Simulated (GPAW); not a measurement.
# Derivative discontinuity of the GLLB-SC gap in methylammonium lead bromide

The fundamental gap of a semiconductor is the energy needed to remove one electron and add another far away. It enters band offsets and injection barriers. The Kohn-Sham gap falls short of it by the derivative discontinuity, the upward jump of the exchange-correlation potential when an electron is added. The GLLB-SC potential supplies a formula for the exchange part, $\Delta_x$. How large is it in methylammonium lead bromide, if only the Kohn-Sham gap and the density of valence electrons are known?

The cell holds one formula unit, CH₃NH₃PbBr₃, in space group Pm, with the molecular ion fixed in one orientation. Starting structures of one or more of the runs came from the Materials Project. The estimate needs neither $e^2/4\pi\varepsilon_0$ nor the LDA gap. The table calls that gap direct; strictly, its conduction minimum lies slightly away from the wave vector of the valence top.

| quantity | symbol | value | unit | origin |
| --- | --- | --- | --- | --- |
| volume of the cell | $V$ | 224.2 | Å³ | from the cell |
| valence electrons in the cell: 6 H × 1 + 1 Pb × 4 + 1 C × 4 + 3 Br × 7 + 1 N × 5 (filled d shells not counted) | $N$ | 40 | – | counted from the periodic table |
| origin of the cell | $\text{cell}$ | relaxed in the database | – | structure |
| k-point mesh of the calculation | $\mathbf{k}$ | 4×4×4 | – | setting of the run |
| Kohn-Sham gap of the GLLB-SC potential on the mesh | $E_g^{KS}$ | 2.612 | eV | computed [1] |
| gap with LDA along the band path (direct) | $E_g^0$ | 1.895 | eV | computed [2] |

[1] Computed: GPAW 26.7.0, DFT, GLLB-SC with its derivative discontinuity, plane waves, PAW.

[2] Computed: GPAW 26.7.0, DFT, LDA, plane waves, PAW.

Constants: $\hbar^2/2m_0$ = 3.81 eV Å²; $e^2/4\pi\varepsilon_0$ = 14.4 eV Å; $E_h$ = 27.211 eV.

## A student's solution (contains a mistake)

"The response potential contains $K\sqrt{\varepsilon_r-\varepsilon_i}$ for each filled level. Its constant is

$$K=\frac{8\sqrt2}{3\pi^2}\sqrt{E_h}=\frac{8\sqrt2}{3\pi^2}\sqrt{27.211\ \text{eV}}=1.993\ \text{eV}^{1/2}.$$

The reference level $\varepsilon_r$ starts at the valence top and rises by the gap when an electron is added. The root therefore grows from zero to $\sqrt{E_g^{KS}}$. The weights of the levels add up to one, so

$$\Delta_x=K\sqrt{E_g^{KS}}=1.993\times\sqrt{2.612}=3.22\ \text{eV}."$$

## Tutor's comments: deep levels feel the shift less

The constant is right, but the root starts from zero only for a level at the valence top. The solution has put every filled level there.

A limiting case would have shown it. The student's ratio of jump to gap is $K/\sqrt{E_g^{KS}}$, which grows without limit as the gap closes. The jump already exceeds the gap here.

## The response potential and its constant

GLLB splits the exchange potential into twice the exchange energy per electron and a response part, modelled as

$$v_{\rm resp}(\mathbf r)=\sum_i^{\rm filled}K\sqrt{\varepsilon_r-\varepsilon_i}\,\frac{|\psi_i(\mathbf r)|^2}{n(\mathbf r)}.$$

The electron gas fixes $K$. In atomic units its exchange energy per electron is $\epsilon_x=-3k_F/4\pi$. Since $k_F\propto n^{1/3}$, the exchange potential is $d(n\epsilon_x)/dn=\tfrac43\epsilon_x=-k_F/\pi$. The response part is then

$$v_{\rm resp}=-\frac{k_F}{\pi}+\frac{3k_F}{2\pi}=\frac{k_F}{2\pi}.$$

All gas orbitals have the same density, so the sum is $K$ times an average over the Fermi sphere. With $k=k_F\sin\theta$,

$$\left\langle\sqrt{\varepsilon_F-\varepsilon}\right\rangle=\frac{3}{k_F^3}\int_0^{k_F}k^2\sqrt{\frac{k_F^2-k^2}{2}}\,dk=\frac{3k_F}{\sqrt2}\int_0^{\pi/2}\sin^2\theta\cos^2\theta\,d\theta=\frac{3\pi k_F}{16\sqrt2}.$$

Equating $K$ times this average to $k_F/2\pi$ gives $K=8\sqrt2/(3\pi^2)$. The factor $\sqrt{E_h}$ converts it to eV$^{1/2}$, and the value 1.993 eV$^{1/2}$ stands.

## The jump, level by level

Let $d_i$ be the depth of level $i$ below the valence top. An added electron moves $\varepsilon_r$ to the conduction bottom, and $\varepsilon_r-\varepsilon_i$ changes from $d_i$ to $E_g^{KS}+d_i$. To first order, the lowest empty state $\psi_c$ rises by the expectation value of the jump:

$$\Delta_x=K\sum_i w_i\left[\sqrt{E_g^{KS}+d_i}-\sqrt{d_i}\right],\qquad w_i=\int|\psi_c|^2\frac{|\psi_i|^2}{n}\,d^3r.$$

Because $\sum_i|\psi_i|^2=n$, the weights add up to one. The bracket is largest at $d_i=0$, so the student's result is an upper bound, $\Delta^{\max}$.

Two approximations close the estimate. First, all outer valence electrons get equal weight and deeper shells get none. Second, their levels are spread like a free-electron band of width $W$. The normalised distribution and the share of a slice from $aW$ to $bW$ are

$$g(d)=\frac{3}{2W^{3/2}}\sqrt{W-d},\qquad \int_{aW}^{bW}g\,dd=(1-a)^{3/2}-(1-b)^{3/2}.$$

## Working with the depths included

The valence-electron density is

$$n=\frac NV=\frac{40}{224.2\ \text{Å}^3}=0.1784\ \text{Å}^{-3}.$$

Two electrons per wave vector give $k_F^3=3\pi^2n$, hence

$$W=\frac{\hbar^2}{2m_0}(3\pi^2n)^{2/3}=3.81\times(5.282)^{2/3}=11.6\ \text{eV}.$$

The band is cut into six slices, narrower near the top where the bracket changes fastest. The bracket is evaluated at the middle of each slice and multiplied by the slice's share.

valence band cut into six slices of depth: share of the states, (1 − a)^{3/2} − (1 − b)^{3/2} for a slice from aW to bW, and the jump at its middle (from W and E_g):

| slice (a to b) | depth d (eV) | share | √(E_g + d) − √d | product |
| --- | --- | --- | --- | --- |
| 0 to 0.04 | 0.232 | 0.0594 | 1.20 | 0.0716 |
| 0.04 to 0.12 | 0.928 | 0.115 | 0.918 | 0.106 |
| 0.12 to 0.25 | 2.15 | 0.176 | 0.716 | 0.126 |
| 0.25 to 0.45 | 4.06 | 0.242 | 0.568 | 0.137 |
| 0.45 to 0.7 | 6.67 | 0.244 | 0.464 | 0.113 |
| 0.7 to 1 | 9.86 | 0.164 | 0.392 | 0.0643 |

The last column adds up to 0.618 eV$^{1/2}$. Finer slices would raise this by roughly one per cent. The discontinuity is

$$\Delta_x=1.993\times0.618=1.23\ \text{eV},$$

or $1.23/2.612=0.471$ of the Kohn-Sham gap. The estimated fundamental gap is

$$E_g^{QP}=2.612+1.23=3.842\ \text{eV}.$$

## Comparison with the true orbitals

The reference is a GLLB-SC calculation that evaluates the discontinuity with the computed orbitals. It tests the weights and depths, not the GLLB-SC model itself.

| quantity | estimate | reference | unit | estimate less reference |
| --- | --- | --- | --- | --- |
| discontinuity, against the program's value from the true orbitals | 1.23 | 1.02 (a) | eV | +0.210 (+21 %) |
| gap, against the program's sum | 3.842 | 3.633 (a) | eV | +0.21 (+5.8 %) |

(a) Full calculation, as in [1].

The estimate of $\Delta_x$ is 0.21 eV, or 21 %, too high. The closer agreement of the total gap is no separate success, because both sums contain the same Kohn-Sham gap.

The equal weights probably err in the observed direction. In lead halide perovskites the lowest empty states are mainly lead 6p, while the valence top is mainly bromine 4p with some lead 6s. Around lead, $\psi_c$ also meets the filled 5d shell, which the count of 40 electrons omits. This argues for more weight on deep levels. For a level roughly 16 eV down, the bracket is about 0.3 eV$^{1/2}$, half the average found above. Moving about a third of the weight there would remove the excess; that the true shift is this large is a conjecture.

The free-electron spread of the levels is a separate doubt. A small relative change in depth produces a relative change in the bracket that is $-\tfrac12\sqrt{d/(E_g^{KS}+d)}$ times as large, so $\Delta_x$ falls more slowly than $W^{-1/2}$. An error of a fifth in $W$ changes $\Delta_x$ by about a tenth at most. Its sign is open: bromine 4p levels crowd near the top, while bromine 4s and the molecule's lowest levels lie deep.

## Where the estimate holds

- **Gap:** For $E_g^{KS}\ll W$ the bracket tends to $E_g^{KS}/(2\sqrt d)$ over most of the band, and $\Delta_x$ becomes proportional to the gap. For a gap much wider than the band, $\Delta_x$ approaches $K\sqrt{E_g^{KS}}$.
- **Temperature:** The formula describes fixed nuclei and filled bands, with $k_BT\ll E_g^{KS}$. When the molecular ion turns and the soft lead-bromide framework moves, the gap must be averaged over structures. Zero-point motion is also absent.
- **Size:** The crystal must be large enough for bulk bands. In crystallites of a few nanometres, confinement and surface polarisation change the gap.
- **Doping:** The chemical potential must lie in the gap. Once carriers fill part of a band, the reference level moves continuously within it, and screening by the carriers narrows the gap.
- **Coupling:** Spin-orbit coupling is left out of both values. In lead compounds it lowers the 6p conduction edge by an energy of the same order as $\Delta_x$, so neither total gap should be compared directly with experiment. Optical absorption also needs the electron-hole attraction. Strongly correlated open shells call for a many-body treatment.

Measured cost of this study's runs, whether or not they are used above (GPAW, H6PbCBr3N, 12 atoms, cutoff 600 eV), all on 8 MPI ranks of AMD EPYC 7R43 (Zen 3), shared host:

| run | level | k-mesh | bands | screening cutoff | frequencies | wall time |
| --- | --- | --- | --- | --- | --- | --- |
| SCF | LDA | 4×4×4 | – | – | – | 78 s |
| bands | LDA | – | – | – | – | 1.9 min |
| states at fixed density | LDA | 2×2×2 | 764 | – | – | 4.5 min |
| G0W0 | LDA | 2×2×2 | 124 | 39 eV | plasmon pole | 26 s |
| G0W0 | LDA | 2×2×2 | 350 | 78 eV | plasmon pole | 76 s |
| SCF | GLLB-SC | 4×4×4 | – | – | – | 69 s |
| G0W0 | LDA | 2×2×2 | – | 130 eV | plasmon pole | 9 min |
| G0W0 | LDA | 2×2×2 | 350 | 78 eV | full frequency | 4.1 min |
| states at fixed density | LDA | 4×4×4 | 134 | – | – | 2 min |
| G0W0 | LDA | 4×4×4 | 124 | 39 eV | plasmon pole | 5.7 min |

Each time is that of one step. Some steps read the files of earlier runs, which need not all be listed here.
